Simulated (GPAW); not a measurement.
Some values are withheld and marked by numbers in brackets.

### Angle-resolved view of monolayer T-SnSe2, strain +1 %

The cell holds 3 atoms: 2 Se and 1 Sn. Its edges and angles: a = 3.849 Å, b = 3.849 Å, c = 18.056 Å, α = 90.0°, β = 90.0°, γ = 120.0°. It derives from SnSe2. How the cell was made: sheets cut from a layered crystal; 1 sheet; biaxial strain (%): 1.; then relaxed. Regions: L1, 1 atom (1 Se); L2, 1 atom (1 Sn); L3, 1 atom (1 Se). Vacuum lies along c.

- method: DFT, PBEsol, PAW datasets of GPAW, plane waves, scalar-relativistic
- program: GPAW 26.7.0
- settings of one run: cutoff 420 eV, 12×12×1 k-mesh, Fermi-Dirac occupations, smearing width 0.02 eV, gpaw pw, DOS method Gaussian, spectral half width 0.05 eV, supercell matrix ([1, 0, 0], [0, 1, 0], [0, 0, 1]), weights of the smooth orbitals' Fourier coefficients, renormalised
- cost: 2 runs, 2.1 min in all on 2 MPI ranks of Intel Xeon at 2.80GHz (Skylake/Cascade Lake), shared host (the runs of this entry)
- notes: Spin–orbit coupling is left out, which matters for the heavy atoms here. The affinity uses the Kohn–Sham gap, which is too small, so the true affinity is lower and the true ionisation potential usually higher.
- ionisation potential: 6.12 eV
- electron affinity (Kohn–Sham): [1]

Fill in the bracketed values.

[1] electron affinity (Kohn–Sham) (SnSe2): 5.30 eV. The valence top of monolayer T-SnSe2, strain +1 % lies 6.12 eV below the vacuum and the lowest empty level 5.30 eV.

[Hosts, paths, dates, database ids (printed as entryN), source tags and the programs' standing remarks are cut or masked in the printed files.]

[Maps of the electrostatic potential energy from the unnamed code leave out the sawtooth potential of an applied field or a dipole correction, so their vacuum need not be flat; work functions include it.]
